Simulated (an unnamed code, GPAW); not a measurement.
# Polarisability and absorbance of two-dimensional SnS2 (model structure)

Aim: how much light one layer of SnS2 (model structure) absorbs, and at which energies. The structure is a model built here, which may or may not match a known phase. The cell is first relaxed with the unnamed code.

Method: DFT, revPBE, plane-wave PAW (GPAW data sets), scalar-relativistic, RPA, optical limit, in GPAW 26.7.0.

Report form: the programs' logs are mostly left out.

### 1. Set-up

The cell holds 3 atoms: 1 Sn and 2 S. Its edges and angles: a = 3.250 Å, b = 3.250 Å, c = 29.124 Å, α = 90.0°, β = 90.0°, γ = 60.0°. All Ti replaced by Sn in a single layer of TiS2. Vacuum lies along c. The height across the vacuum is the one that the program set for its solve, not the one typed.

### 2. Relaxation

Spectra hang on bond lengths, so the cell is first brought to its minimum.

This step: DFT, revPBE, plane-wave PAW, default files, scalar-relativistic, relaxation (unnamed code).

Contents of input.yaml:

```yaml
crystal:
  lattice:
    - [3.2495790514, -8.0e-10, 0.0]
    - [1.62491352, 2.8141464184, 0.0]
    - [0.0, 0.0, 18.80506101]
  atoms:
    - { symbol: Sn, position: [0.0, 0.0, 0.5000806] }
    - { symbol: S, position: [0.33278501, 0.33278501, 0.57077285] }
    - { symbol: S, position: [0.66604039, 0.66604039, 0.42922715] }
  periodic: [true, true, false]
kpoints:
  mp_grid: { grid: [8, 8, 1] }
scf:
  occupations: { method: fermi_dirac, width: 0.05 }
hamiltonian:
  xc: revpbe
output:
  forces: true
  stress: true
relax:
  f_tol: 0.02
  max_steps: 50
  cell: {}
```

The run is started by

```console
$ dft run input.yaml --threads 1 --pin off --max-ram 4096MiB --backend cpu --events-out ev --progress --plain --runs-dir out
```

It took 97 s on 1 thread of Arm Neoverse V1, shared host; peak memory 0.48 GiB.

With the open boundary the program solves in a cell lengthened to 29.1 Å along the normal; volumes below are of that cell.

Relaxation path:

| step | energy less that of the first step (eV) | largest force component (eV/Å) | volume (Å³) |
| --- | --- | --- | --- |
| 1 | 0.0000 | 6.2426 | 266.33 |
| 2 | -2.1101 | 1.3819 | 278.70 |
| 3 | -2.8506 | 0.7219 | 306.31 |
| 4 | -3.1642 | 0.1881 | 334.79 |
| 5 | -3.1970 | 0.0369 | 346.72 |
| 6 | -3.1980 | 0.0023 | 349.70 |
| 7* | -3.2113 | 0.0094 | 349.70 |
| 8 | -3.2114 | 0.0241 | 350.94 |
| 9 | -3.2114 | 0.0003 | 350.81 |
| 10* | -3.2115 | 0.0003 | 350.81 |

Relaxation steps marked * repeat the geometry before them on a plane-wave basis chosen anew for their cell, so energy and pressure can jump there.

The run keeps the 2 symmetry operations that it works with, so distortions that break them were not tested.

| cell as run | before | after | change |
| --- | --- | --- | --- |
| a (Å) | 3.250 | 3.729 | +14.8 % |
| b (Å) | 3.250 | 3.729 | +14.8 % |

The atoms that moved most (Å, along periodic axes as changes of fractional coordinates times the final cell, across vacuum about the mean position):

| atom | dx | dy | dz | length |
| --- | --- | --- | --- | --- |
| S2 | 0.001 | 0.001 | 0.149 | 0.149 |
| S3 | 0.001 | 0.001 | -0.148 | 0.148 |

The relaxed structure:

```
Sn S
1.0
     3.72950   -0.00008    0.00000
     1.86482    3.22980    0.00000
     0.00000    0.00000   29.12355
Sn S
1 2
Direct
  0.99961 0.99961 0.32287
  0.33294 0.33294 0.37366
  0.66628 0.66628 0.27207
```

The relaxation ends with a largest force component of 3.0e-4 eV/Å.

### 3. Ground state

The self-consistent density comes first; it also tells whether there is a gap, which decides the occupations and the need for a Drude term.

This step: DFT, revPBE, plane-wave PAW (GPAW data sets), scalar-relativistic, ground state (GPAW 26.7.0).

The cell differs from the one that the last finished run ended in (c 29.124 → 18.805 Å).

Contents of gs.py:

```python
from ase import Atoms
from ase.dft.bandgap import bandgap
from gpaw import GPAW, PW, FermiDirac

atoms = Atoms(['Sn', 'S', 'S'],
              cell=[[3.729499088377, -0.000082162290, 0.000000000000],
                    [1.864820698819, 3.229799872780, 0.000000000000],
                    [0.000000000000, 0.000000000000, 18.805061010000]],
              scaled_positions=[[0.999608673900, 0.999608673900, 0.500000000000],
                                [0.332942007233, 0.332942007233, 0.578664318700],
                                [0.666275340567, 0.666275340567, 0.421335681300]],
              pbc=[True, True, False])
atoms.calc = GPAW(mode=PW(500), xc='revPBE', kpts={'size': (7, 7, 1), 'gamma': True},
                  occupations=FermiDirac(0.05), maxiter=150, txt='gs.txt')
print('energy (eV)', atoms.get_potential_energy())
print('Fermi level (eV)', atoms.calc.get_fermi_level())
print('valence electrons', atoms.calc.get_number_of_electrons())
print('gap (eV)', bandgap(atoms.calc, output=None)[0])
print('direct gap (eV)', bandgap(atoms.calc, direct=True, output=None)[0])
atoms.calc.write('gs.gpw')
```

The run is started by

```console
$ OMP_NUM_THREADS=1 python gs.py
```

Read-outs, printed or worked out from the files:

* energy: -12.62 eV
* Fermi energy: -2.536 eV
* gap on the k-mesh: 1.718 eV
* direct gap on the mesh: 1.916 eV
* electrons: 26

There is a gap, 1.72 eV on this mesh (points off the mesh can give less), so no carriers' term is needed.

### 4. Bands for the response

At the fixed density, many empty bands are solved on the mesh of the response, since the spectrum sums over them.

This step: DFT, revPBE, plane-wave PAW (GPAW data sets), scalar-relativistic, bands at fixed density (GPAW 26.7.0).

Contents of nscf.py:

```python
from ase.dft.bandgap import bandgap
from gpaw import GPAW, FermiDirac

calc = GPAW('gs.gpw').fixed_density(kpts={'size': (24, 24, 1), 'gamma': True}, nbands=57, convergence={'bands': 51},
                                    occupations=FermiDirac(0.001), txt='nscf.txt')
print('gap (eV)', bandgap(calc, output=None)[0])
print('direct gap (eV)', bandgap(calc, direct=True, output=None)[0])
print('top band over the Fermi level (eV)', min(calc.get_eigenvalues(kpt=k)[50] for k in range(len(calc.get_ibz_k_points()))) - calc.get_fermi_level())
calc.write('full.gpw', mode='all')
```

The run is started by

```console
$ OMP_NUM_THREADS=1 python nscf.py
```

Read-outs, printed or worked out from the files:

| Item | Value |
| --- | --- |
| gap on the k-mesh | 1.628 eV |
| direct gap on the mesh | 1.843 eV |

### 5. Dielectric function, RPA

Transitions between filled and empty bands, summed over the zone, give the optical response, so mesh, band count and broadening shape it.

The induced potential is part of this response.

This step: DFT, revPBE, plane-wave PAW (GPAW data sets), scalar-relativistic, RPA, optical limit (GPAW 26.7.0).

Contents of df.py:

```python
from gpaw.response.df import DielectricFunction

df = DielectricFunction('full.gpw', frequencies={'type': 'nonlinear', 'domega0': 0.03, 'omega2': 8},
                        ecut=50,
                        eta=0.1,
                        nbands=51,
                        truncation='2D',
                        txt='df.txt')
for direction in ['x', 'y', 'z']:
    df.get_polarizability(xc='RPA', direction=direction, filename=f'df_{direction}.csv')
```

The run is started by

```console
$ OMP_NUM_THREADS=1 python df.py
```

This step gave:

| Property | Result |
| --- | --- |
| static polarisability along x | 3.077 Å |
| strongest absorbance peak | 5.190 eV |
| peak absorbance | 18.99 % |

The absorbance of the free sheet, E ∥ x or y has structure finer than the step of the table below, so its rows give means over 0.5 eV, whole bins alone (the curve runs from 0 to 15.0 eV). Peaks (eV: height): 3.98: 14.2, 5.17: 18.9, 7.04: 14.9, 8.96: 8.77.

Values under the direct gap are tails of Lorentzian lines. Table of absorbance of the free sheet, E ∥ x or y by photon energy; means over each step:

photon energy (eV), absorbance of the free sheet, E ∥ x or y (%) and a bar:
```
      0.5        0.0 
      1.0        0.0 
      1.5        0.1 
      2.0        0.4 #
      2.5        1.5 ###
      3.0        3.8 ########
      3.5        5.1 ##########
      4.0       12.0 ########################
      4.5       10.7 #####################
      5.0       14.9 ##############################
      5.5       15.0 ##############################
      6.0       11.9 ########################
      6.5       12.2 ########################
      7.0       13.5 ###########################
      7.5        8.8 ##################
      8.0        5.8 ############
      8.5        5.6 ###########
      9.0        8.2 #################
      9.5        7.9 ################
     10.0        7.7 ###############
     10.5        5.8 ############
     11.0        4.8 ##########
     11.5        4.6 #########
     12.0        4.2 ########
     12.5        4.0 ########
     13.0        3.8 ########
     13.5        3.4 #######
     14.0        3.6 #######
     14.5        3.5 #######
```

The Im polarisability per area has structure finer than the step of the table below, so its rows give means over 0.5 eV, whole bins alone (the curve runs from 0 to 15.0 eV). Peaks (eV: height): E ∥ x or y 3.98: 6.59, 5.17: 7.19, 7.04: 3.94; E ∥ z 9.62: 0.200, 14.40: 0.355.

Values under the direct gap are tails of Lorentzian lines. Table of Im polarisability per area by photon energy; means over each step:

| photon energy (eV) | E ∥ x or y (Å) | E ∥ z (Å) |
| --- | --- | --- |
| 0.5 | 0.0161 | 1.7e-4 |
| 1.0 | 0.0372 | 3.5e-4 |
| 1.5 | 0.0792 | 5.5e-4 |
| 2.0 | 0.330 | 8.2e-4 |
| 2.5 | 0.928 | 0.00139 |
| 3.0 | 2.05 | 0.00534 |
| 3.5 | 2.40 | 0.0112 |
| 4.0 | 5.42 | 0.00948 |
| 4.5 | 4.20 | 0.00852 |
| 5.0 | 5.55 | 0.00788 |
| 5.5 | 5.08 | 0.0239 |
| 6.0 | 3.54 | 0.0325 |
| 6.5 | 3.37 | 0.0284 |
| 7.0 | 3.53 | 0.0397 |
| 7.5 | 2.03 | 0.0561 |
| 8.0 | 1.21 | 0.0846 |
| 8.5 | 1.10 | 0.114 |
| 9.0 | 1.57 | 0.132 |
| 9.5 | 1.42 | 0.173 |
| 10.0 | 1.31 | 0.128 |
| 10.5 | 0.916 | 0.111 |
| 11.0 | 0.714 | 0.119 |
| 11.5 | 0.662 | 0.135 |
| 12.0 | 0.580 | 0.124 |
| 12.5 | 0.531 | 0.153 |
| 13.0 | 0.476 | 0.189 |
| 13.5 | 0.410 | 0.215 |
| 14.0 | 0.416 | 0.298 |
| 14.5 | 0.397 | 0.351 |

Table of Re polarisability per area by photon energy:

| photon energy (eV) | E ∥ x or y (Å) | E ∥ z (Å) |
| --- | --- | --- |
| 0.0 | 3.08 | 0.361 |
| 0.5 | 3.12 | 0.362 |
| 1.0 | 3.24 | 0.363 |
| 1.5 | 3.51 | 0.365 |
| 2.0 | 4.03 | 0.369 |
| 2.5 | 4.53 | 0.374 |
| 3.0 | 4.48 | 0.382 |
| 3.5 | 4.84 | 0.379 |
| 4.0 | 3.16 | 0.386 |
| 4.5 | 2.02 | 0.392 |
| 5.0 | 2.95 | 0.408 |
| 5.5 | -0.574 | 0.422 |
| 6.0 | -0.636 | 0.419 |
| 6.5 | -0.256 | 0.434 |
| 7.0 | -1.29 | 0.455 |
| 7.5 | -2.03 | 0.467 |
| 8.0 | -1.62 | 0.485 |
| 8.5 | -0.744 | 0.487 |
| 9.0 | -0.752 | 0.476 |
| 9.5 | -1.02 | 0.476 |
| 10.0 | -1.08 | 0.411 |
| 10.5 | -1.10 | 0.447 |
| 11.0 | -0.979 | 0.481 |
| 11.5 | -0.870 | 0.487 |
| 12.0 | -0.807 | 0.521 |
| 12.5 | -0.725 | 0.575 |
| 13.0 | -0.659 | 0.576 |
| 13.5 | -0.621 | 0.613 |
| 14.0 | -0.552 | 0.665 |
| 14.5 | -0.575 | 0.621 |

### 6. Results

```yaml
static_polarisability_along_x: 3.08 Å
strongest_absorbance_peak: 5.19 eV
peak_absorbance: 19.0 %
```

In words: At this level (revPBE, RPA) the SnS2 sheet has a static in-plane polarisability of 3.08 Å and absorbs 0.8 % of green light at normal incidence. In the base run the highest peak of the absorbance is 19.0 % of normally incident light, at 5.19 eV (E ∥ x, up to 15 eV). On the mesh the gap is 1.63 eV and the least direct gap 1.84 eV, so on this mesh the band edges lie at different points. Excitons and phonon-assisted transitions are missing; revPBE gaps are as a rule too small, which pulls the onset down and the polarisability up. Spin-orbit coupling is left out although heavy atoms are present. The sum runs over mesh points, so small or evenly spaced maxima can still be ripples of the mesh. GPAW gives the polarisability directly, with the Coulomb interaction cut off across the sheet.

[Machine, clock and banner lines and Python warnings are left out of the logs.]

[Logs are printed without paths, hosts, clocks, repeated set-up lines and the standing remarks that a program may print on its own settings, such as how far it seeks lower states.]

[Hosts, paths, dates, database ids (printed as entryN), source tags and the programs' standing remarks are cut or masked in the printed files.]
